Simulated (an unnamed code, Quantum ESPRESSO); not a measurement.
# RbCl (Pm-3m): phonons by linear response, part 4 of 4

How does RbCl (Pm-3m) vibrate, and is this structure a minimum?

Quantum ESPRESSO 7.5; DFT LDA, scalar-relativistic, plane waves, GBRV ultrasoft pseudopotentials.

So far, lowest frequency on the path (cm⁻¹): step 12 (the dispersion under another sum rule (asr no)) -4.67.

## 14. Cross-check with the unnamed code

The same cell goes through another code, with its own cutoff. The potentials differ. Its k mesh is centred on Γ.

This step: DFT LDA, scalar-relativistic, plane waves, PseudoDojo norm-conserving pseudopotentials (unnamed code).

File input.yaml:

```yaml
crystal:
  lattice:
    - [3.7829419138, 0.0, 0.0]
    - [0.0, 3.7829419138, 0.0]
    - [0.0, 0.0, 3.7829419138]
  atoms:
    - { symbol: Rb, position: [0.0, 0.0, 0.0] }
    - { symbol: Cl, position: [0.5, 0.5, 0.5] }
kpoints:
  mp_grid: { grid: [6, 6, 6] }
hamiltonian:
  xc: lda
  pseudopotentials: { kind: nc, accuracy: standard }
scf:
  occupations: { method: fixed }
output:
  eigenvalues: true
phonons:
  method: dfpt
  dielectric: true
  rigid_motions: translations
  qmesh: [2, 2, 2]
  temperatures: { t_max: 1000, t_step: 50 }
  qpath:
    path:
      - [[0.0, 0.0, 0.0], [0.0, 0.5, 0.0], [0.5, 0.5, 0.0], [0.0, 0.0, 0.0], [0.5, 0.5, 0.5], [0.0, 0.5, 0.0]]
      - [[0.5, 0.5, 0.5], [0.5, 0.5, 0.0]]
    npoints: 12
```

Command:

```
> dft run input.yaml --threads 4 --pin off --max-ram 8192MiB --backend cpu --events-out ev --progress --plain --runs-dir out
```

The log of the run:

```text
Engine: dft, aarch64-unknown-linux-gnu
Pseudopotentials: kind: nc
Pseudopotential: Rb, nc, valence charge 9, recommended cutoff 571.439111 eV (normal), Rb.nc.paw (PseudoDojo's, or run here from an input of PseudoDojo's; its table is named by hamiltonian.pseudopotentials.accuracy)
Pseudopotential: Cl, nc, valence charge 7, recommended cutoff 761.918815 eV (normal), Cl.nc.paw (PseudoDojo's, or run here from an input of PseudoDojo's; its table is named by hamiltonian.pseudopotentials.accuracy)
Functional definition: SPW92
  exchange = slater_x
  correlation = pw_c
Crystal: 2 atoms, lattice volume = 54.136 Å³
Basis set: ecut = 761.918815 eV, 2553 PW (Γ), exchange–correlation on 72×72×72 points (8 copies of the dense FFT grid, shifted against one another)
Bands: 12, of which v1, the nominal top of the filled ones, is band 8 counted from 1 (7 counted from 0)
Symmetry: 48 space group operations
k-points: 40 of 216 (irreducible under 8 space group operations, time reversal used)
Non-local potential: Rb, projectors of the file, l = 0: 2, l = 1: 2, l = 2: 2
Non-local potential: Cl, projectors of the file, l = 0: 2, l = 1: 2, l = 2: 2
Initial density: superposition of atomic densities (chi_scale 0.1, normalization cell, long waves kept (reshape's long-wave potential 0.00 eV rms))
Initial wavefunctions: pseudopotential atomic-orbital guess
Functional: x = slater, c = lda
SCF iter   1: F=—  HF=-1188.603656 eV  |F-HF|=—  |Δ(HF+E_count)|=         —  Δρ=4.43e-2  dr2=1.87e0  ethr=3.10e-3  ⟨swp⟩=5.3  Hψ=2852  notcnv=0  defer=36
preconditioner: auto → none  [insulator: Δε(μ)=3.760 eV  Ē_g=13.711 eV  n_scr=6 (ndim 8)  ℏωp=18.9 eV  f_vac=0.000  ε∞_Penn≈2.9]
SCF iter   2: F=—  HF=-1187.873398 eV  |F-HF|=—  |Δ(HF+E_count)|=   7.30e-1  Δρ=1.19e-2  dr2=9.98e-2  ethr=3.10e-3  ⟨swp⟩=3.3  Hψ=1403  notcnv=0  defer=42
SCF iter   3: F=—  HF=-1187.844768 eV  |F-HF|=—  |Δ(HF+E_count)|=   2.86e-2  Δρ=3.67e-3  dr2=6.89e-3  ethr=6.24e-4  ⟨swp⟩=2.5  Hψ=778  notcnv=0  defer=72
SCF iter   4: F=—  HF=-1187.844035 eV  |F-HF|=—  |Δ(HF+E_count)|=   7.33e-4  Δρ=9.56e-4  dr2=3.20e-4  ethr=4.31e-5  ⟨swp⟩=2.8  Hψ=1006  notcnv=0  defer=74
SCF iter   5: F=—  HF=-1187.844080 eV  |F-HF|=—  |Δ(HF+E_count)|=   4.52e-5  Δρ=5.57e-5  dr2=2.62e-6  ethr=2.00e-6  ⟨swp⟩=2.6  Hψ=723  notcnv=0  defer=74
SCF iter   6: F=—  HF=-1187.844080 eV  |F-HF|=—  |Δ(HF+E_count)|=   1.81e-7  Δρ=1.26e-5  dr2=5.37e-8  ethr=1.64e-8  ⟨swp⟩=2.4  Hψ=726  notcnv=0  defer=13
SCF iter   7: F=—  HF=-1187.844080 eV  |F-HF|=—  |Δ(HF+E_count)|=   7.44e-7  Δρ=1.15e-6  dr2=1.39e-9  ethr=3.35e-10  ⟨swp⟩=2.4  Hψ=740  notcnv=0  defer=3
SCF iter   8: F=-1187.844080 eV  HF=-1187.844080 eV  |F-HF|=6.37e-12  |Δ(HF+E_count)|=  6.08e-10  Δρ=1.21e-7  dr2=9.20e-12  ethr=1.00e-12  ⟨swp⟩=10.2  Hψ=3798  notcnv=0
SCF 1 converged in 8 iterations: F = -1187.844080 eV  dr2 = 9.20e-12
DFPT response loops at Γ: preconditioner auto → none (the input reference at scf.mixing.eps_inf says where Resta's filter doesn't serve); β = 0.50; Broyden in place of MSR1
── the response to a field inside a basis, on 6×6×6 k-points: an SCF that follows is theirs, and a resumed run solves both again ──
Bands: 9, of which v1, the nominal top of the filled ones, is band 8 counted from 1 (7 counted from 0)
k-points: 10 of 216
Initial density: handed on by an earlier stage of this run
Initial wavefunctions: pseudopotential atomic-orbital guess (no wavefunctions were taken with the density)
Eigensolver: Dense (10 Hₖ)
SCF iter   1: F=—  HF=-1187.843341 eV  |F-HF|=—  |Δ(HF+E_count)|=         —  Δρ=8.98e-5  dr2=4.25e-7  ethr=1.00e-1
preconditioner: auto → none  [insulator: Δε(μ)=5.836 eV  Ē_g=12.841 eV  n_scr=6 (ndim 8)  ℏωp=18.9 eV  f_vac=0.000  ε∞_Penn≈3.2]
SCF iter   2: F=—  HF=-1187.843342 eV  |F-HF|=—  |Δ(HF+E_count)|=   5.76e-7  Δρ=4.52e-5  dr2=1.03e-7  ethr=2.66e-9
SCF iter   3: F=-1187.843342 eV  HF=-1187.843342 eV  |F-HF|=7.02e-9  |Δ(HF+E_count)|=   2.00e-7  Δρ=3.53e-6  dr2=8.76e-9  ethr=6.42e-10
SCF 1 converged in 3 iterations: F = -1187.843342 eV  dr2 = 8.76e-9
DFPT response loops at Γ: mixed as the last ones told, above
NSCF: frozen V_eff on 20 k-points
NSCF: frozen V_eff on 128 k-points
DFPT response loops at q = (0, 0, -0.5) (fractional): preconditioner auto → Resta (q_TF=auto, 2.227 Å⁻¹)  ε∞=3.4 (no band partly filled); β = 1.00, the filter's whole step (`scf.mixing.beta` (0.50) is not read by the response loops at its default; to damp them type it under 1.00, their step now; it binds the ground state too); Broyden in place of MSR1
NSCF: frozen V_eff on 128 k-points
DFPT response loops at q = (0, -0.5, -0.5) (fractional): preconditioner auto → none (the input reference at scf.mixing.eps_inf says where Resta's filter doesn't serve); β = 0.50; Broyden in place of MSR1
NSCF: frozen V_eff on 80 k-points
DFPT response loops at q = (-0.5, -0.5, -0.5) (fractional): mixed as the last ones told, above
SCF converged after 8 iterations
Free energy (F): -1187.844080 eV
Harris-Foulkes:  -1187.844080 eV  (|F-HF|=6.37e-12)
Internal energy: -1187.844080 eV  (E = F + TS)
E sigma→0 (E₀):  -1187.844080 eV
Fermi energy:    3.454176 eV
--- Per-component energies (eV) ---
  E_band       = -72.933386
  E_kinetic    = 351.217649
  E_local      = -517.795181  (includes V_loc(G=0)·N_el)
  E_nonlocal   = 28.958139
  E_hartree    = 158.300476
  E_xc         = -314.209697
  E_vxc        = -251.914988  (∫ρ·V_xc dr)
  E_ewald      = -894.315466
  E_smearing   = -0.000000  (= −TS)
  E_closure    = -0.000000  (closes the sum)
  Σ components = -1187.844080   (vs F -1187.844080, Δ=0.00e0)
--- Band table (eV; the first three rows and the last of 40) ---
  k-point 0: bands = [... 4 lower, -4.7199, 3.3818, 3.3818, 3.3818, 8.5637, 9.2573, 9.2573, 14.6657]
  k-point 1: bands = [... 4 lower, -4.6918, 2.8169, 3.3337, 3.3337, 9.3141, 9.5055, 10.0036, 14.4883]
  k-point 2: bands = [... 4 lower, -4.6344, 1.9342, 3.2333, 3.2333, 10.1955, 10.8647, 11.5493, 14.0716]
  k-point 39: bands = [... 4 lower, -5.1798, 1.8819, 1.8819, 1.8819, 13.3400, 13.3400, 13.3400, 13.6225]
--- Phonons (Γ-DFPT): 2 representative perturbations + reference, on 40 of 216 k-points (Σ response iterations 6) ---
  k mesh reduced under 8 symmetry operations, with k and −k counted as one. Each operation leaves every solved perturbation unchanged. A smaller set is not considered because the run solves the response to a homogeneous field
  ASR residual: 5.732e-5 → 0.000e0 eV/Å²; symmetrization residual: 9.696e-7 eV/Å²
  ASR residual per site (eV/Å²): 5.73e-5 4.38e-5
  Γ frequencies (cm⁻¹): 0.00 0.00 0.00 120.73 120.73 120.73
  ε∞ (high-frequency dielectric tensor):
        2.906919     0.000000     0.000000
        0.000000     2.906919     0.000000
        0.000000     0.000000     2.906919
  ε⁰ (static dielectric tensor: ions relaxed, cell fixed):
        6.694387    -0.000000     0.000000
       -0.000000     6.694387     0.000000
        0.000000     0.000000     6.694387
  ε⁰ − ε∞ (ionic part):
        3.787468    -0.000000     0.000000
       -0.000000     3.787468     0.000000
        0.000000     0.000000     3.787468
  softest optical mode at Γ: 120.73 cm⁻¹; the repairs (sum rule, projections) moved no ω² at Γ by more than (0.62 cm⁻¹)²
  Born effective charges Z* (e; rows j = field, columns β = displacement):
    site 0:
         1.23366    0.00000    0.00000
        -0.00000    1.23366    0.00000
         0.00000    0.00000    1.23366
    site 1:
        -1.23366   -0.00000    0.00000
         0.00000   -1.23366    0.00000
         0.00000    0.00000   -1.23366
  Z* charge neutrality: 1.502e-3 e pre-enforcement
  solved inside a basis spanned on kpoints, on 6×6×6 k-points, its susceptibility summed on 10×10×10: ε∞ is read to err by 6.1e-3, Z* by 1.0e-2 e (field_mesh: kpoints solves on kpoints); Z* is corrected for what the basis lacks
  optical modes at Γ without the LO–TO term, one row a degenerate level:
      ω (cm⁻¹)  modes    IR ((D/Å)²/amu)
        120.73      3             4.2038
  optical modes at Γ + LO–TO along q̂ = [1.0000, 0.0000, 0.0000]:
      ω (cm⁻¹)  modes    IR ((D/Å)²/amu)
        120.73      2             2.8026
        183.22      1             1.4013
  optical modes at Γ + LO–TO along q̂ = [0.0000, 1.0000, 0.0000]:
      ω (cm⁻¹)  modes    IR ((D/Å)²/amu)
        120.73      2             2.8026
        183.22      1             1.4013
  optical modes at Γ + LO–TO along q̂ = [0.0000, 0.0000, 1.0000]:
      ω (cm⁻¹)  modes    IR ((D/Å)²/amu)
        120.73      2             2.8026
        183.22      1             1.4013
--- Phonons (arbitrary-q DFPT): 4 irreducible q on the 2×2×2 mesh ---
  q = [0.0000, 0.0000, 0.0000] (star 1, of the zone-centre solve; hermiticity 1.44e-6, symmetrization 7.97e-15): -0.00 0.00 0.00 120.73 120.73 120.73
  q = [0.0000, 0.0000, -0.5000] (star 3, 4 solved perturbations in 208 linear systems a pass and spin channel, the states on 64 of 216 k-point pairs; hermiticity 5.95e-11, symmetrization 3.08e-11): 60.71 60.71 105.25 105.25 113.44 168.02
  q = [0.0000, -0.5000, -0.5000] (star 3, 4 solved perturbations in 208 linear systems a pass and spin channel, the states on 64 of 216 k-point pairs; hermiticity 2.14e-6, symmetrization 8.63e-14): 55.69 79.08 79.08 96.08 149.31 149.31
  q = [-0.5000, -0.5000, -0.5000] (star 1, 2 solved perturbations on 40 of 216 k-point pairs; hermiticity 7.11e-14, symmetrization 2.53e-13): 86.63 86.63 86.63 144.79 144.79 144.79
  sum rule: each row above includes the acoustic sum rule's correction from the zone centre's row sums; it moved no ω² by more than (0.58 cm⁻¹)²
  mesh force constants: q→R imaginary residual 1.53e-17; ASR residual 5.732e-5 → 0.000e0 eV/Å²; symmetrization residual 2.220e-15 eV/Å²
  interpolated dispersion: 75 rows × 6 modes
  density of states and harmonic sums: on the 16×16×16 q-mesh, interpolated from the force constants of a 2×2×2 supercell (with the dipole–dipole term)
  largest difference from the sums on the solved wave vectors: F 8.32e-2 eV, S 1.15e-4 and C_V 3.22e-5 eV/K
  zero-point energy: 0.038125 eV/cell   skipped modes (ω ≤ 0): 3   left out of the sums: 1.22e-4 of the cell's modes: C_V's classical limit lies that fraction below 3 k_B per atom; for a crystal, a wire or a layer, F and S can be off by more, and a phonons.interpolated_qmesh denser along its periods is the remedy for the sampling
```

Run time: 22 s. Hardware: 4 threads of Arm Neoverse V1, shared host; peak memory 0.52 GiB.

Numbers from this step:

| Item | Value |
| --- | --- |
| sum-rule residual before enforcement | 5.73e-5 eV/Å² |
| miss of the charge sum rule | 0.001502 e |
| estimated error of the dielectric tensor | 0.006147 |
| estimated error of the Born charges | 0.01048 e |
| mean frequency | 102.5 cm⁻¹ |
| Debye temperature (second moment) | 202 K |
| logarithmic mean frequency | 95.3 cm⁻¹ |
| highest optical zone-centre mode (no LO-TO term) | 120.7 cm⁻¹ |
| lowest optical zone-centre mode | 120.7 cm⁻¹ |
| mean high-frequency dielectric constant | 2.907 |
| largest Born charge in size (third of the trace) | 1.234 e |
| mean static dielectric constant | 6.694 |
| highest mode moved by the LO-TO term | 183.2 cm⁻¹ |
| lowest mode on the q mesh (acoustic ones at the zone centre apart) | 55.69 cm⁻¹ |

Transverse modes. Lines of the infrared spectrum (strongest = 100):

```csv
position (cm⁻¹),label,"IR intensity ((D/Å)²/amu), degenerate modes summed, relative"
121,T1u,100
```

## 15. The two compared: QE GBRV and the unnamed code, PseudoDojo

Numbers from this step:

| Quantity | Value |
| --- | --- |
| root-mean-square difference | 0.27 cm⁻¹ |
| largest difference | 0.35 cm⁻¹ |
| root-mean-square difference on the path | 0.1 cm⁻¹ |
| largest difference on the path | 0.2 cm⁻¹ |

The 12 of 21 modes that differ most. Frequencies side by side:

```csv
q (reciprocal lattice),mode,QE GBRV (cm⁻¹),"unnamed code, PseudoDojo (cm⁻¹)"
0 0 0,4,120.4,120.7
0 0 0,5,120.4,120.7
0 0 0,6,120.4,120.7
0 0 -0.5,3,104.9,105.2
0 0 -0.5,4,104.9,105.2
0 0 -0.5,6,167.8,168
0 -0.5 -0.5,4,95.74,96.08
0 -0.5 -0.5,5,149,149.3
0 -0.5 -0.5,6,149,149.3
-0.5 -0.5 -0.5,4,144.5,144.8
-0.5 -0.5 -0.5,5,144.5,144.8
-0.5 -0.5 -0.5,6,144.5,144.8
```

The two runs side by side. Further quantities:

```csv
quantity,QE GBRV,"unnamed code, PseudoDojo"
mean ε∞,2.913,2.907
"largest Born charge in size (e; the first before, the second after the charge sum rule)",1.237,1.234
```

The interpolated bands of the two lie on top of each other.

At the solved wavevectors the largest difference (acoustic modes at Γ apart) is 0.2 % of the highest mode.

## 16. Outcome

- space group after relaxation: Pm-3m
- volume per atom: 27.1 Å³
- gap on the k-mesh: 5.11 eV
- highest optical zone-centre mode (no LO-TO term): 120.6 cm⁻¹
- highest mode moved by the LO-TO term: 183.1 cm⁻¹
- mean high-frequency dielectric constant: 2.91
- largest Born charge in size (third of the trace): 1.24 e
- mean static dielectric constant: 6.72
- q mesh: 2×2×2
- lowest mode on the q mesh (acoustic ones at the zone centre apart): 55.5 cm⁻¹
- zero-point energy per atom: 19.0 meV
- heat capacity at 300 K: 24.4 J/(mol atoms K)
- vibrational entropy at 300 K: 44.8 J/(mol atoms K)
- imaginary modes on the q mesh: none
- largest difference from the unnamed code, PseudoDojo: 0.35 cm⁻¹

RbCl (Pm-3m) is dynamically stable on the 2×2×2 mesh; its spectrum reaches 183 cm⁻¹. At the LDA level the optical modes of RbCl (Pm-3m) at the zone centre (no LO-TO term) lie at 121 cm⁻¹. Along the directions run, the highest mode that the macroscopic field moves lies at 183 cm⁻¹. Lattice motion raises the mean dielectric constant from 2.913 to 6.719. The Born charge of Cl is -1.237 e against a formal charge of -1, somewhat above it. The Lyddane-Sachs-Teller relation holds: (ωLO/ωTO)² is 2.31 and ε₀/ε∞ is 2.31. QE GBRV and the unnamed code, PseudoDojo agree to 0.35 cm⁻¹ (0.2 % of the highest mode compared) on all solved modes but the acoustic ones at Γ, without the LO-TO term. These are harmonic frequencies at zero temperature: anharmonic shifts and linewidths and thermal expansion are left out. The LDA runs differ in the fit of the correlation energy, Perdew-Zunger in some and Perdew-Wang in others. The q mesh stands for a supercell only 7.6 Å across, so branches between the solved wavevectors are rough. The structure comes from a database and need not be the phase that is stable at ambient conditions.

[Host names and launcher messages were left out of these logs when they were recorded.]

[Logs are printed without paths, hosts, clocks, repeated set-up lines and the standing remarks that a program may print on its own settings, such as how far it seeks lower states.]

[Hosts, paths, dates, database ids (printed as entryN), source tags and the programs' standing remarks are cut or masked in the printed files.]
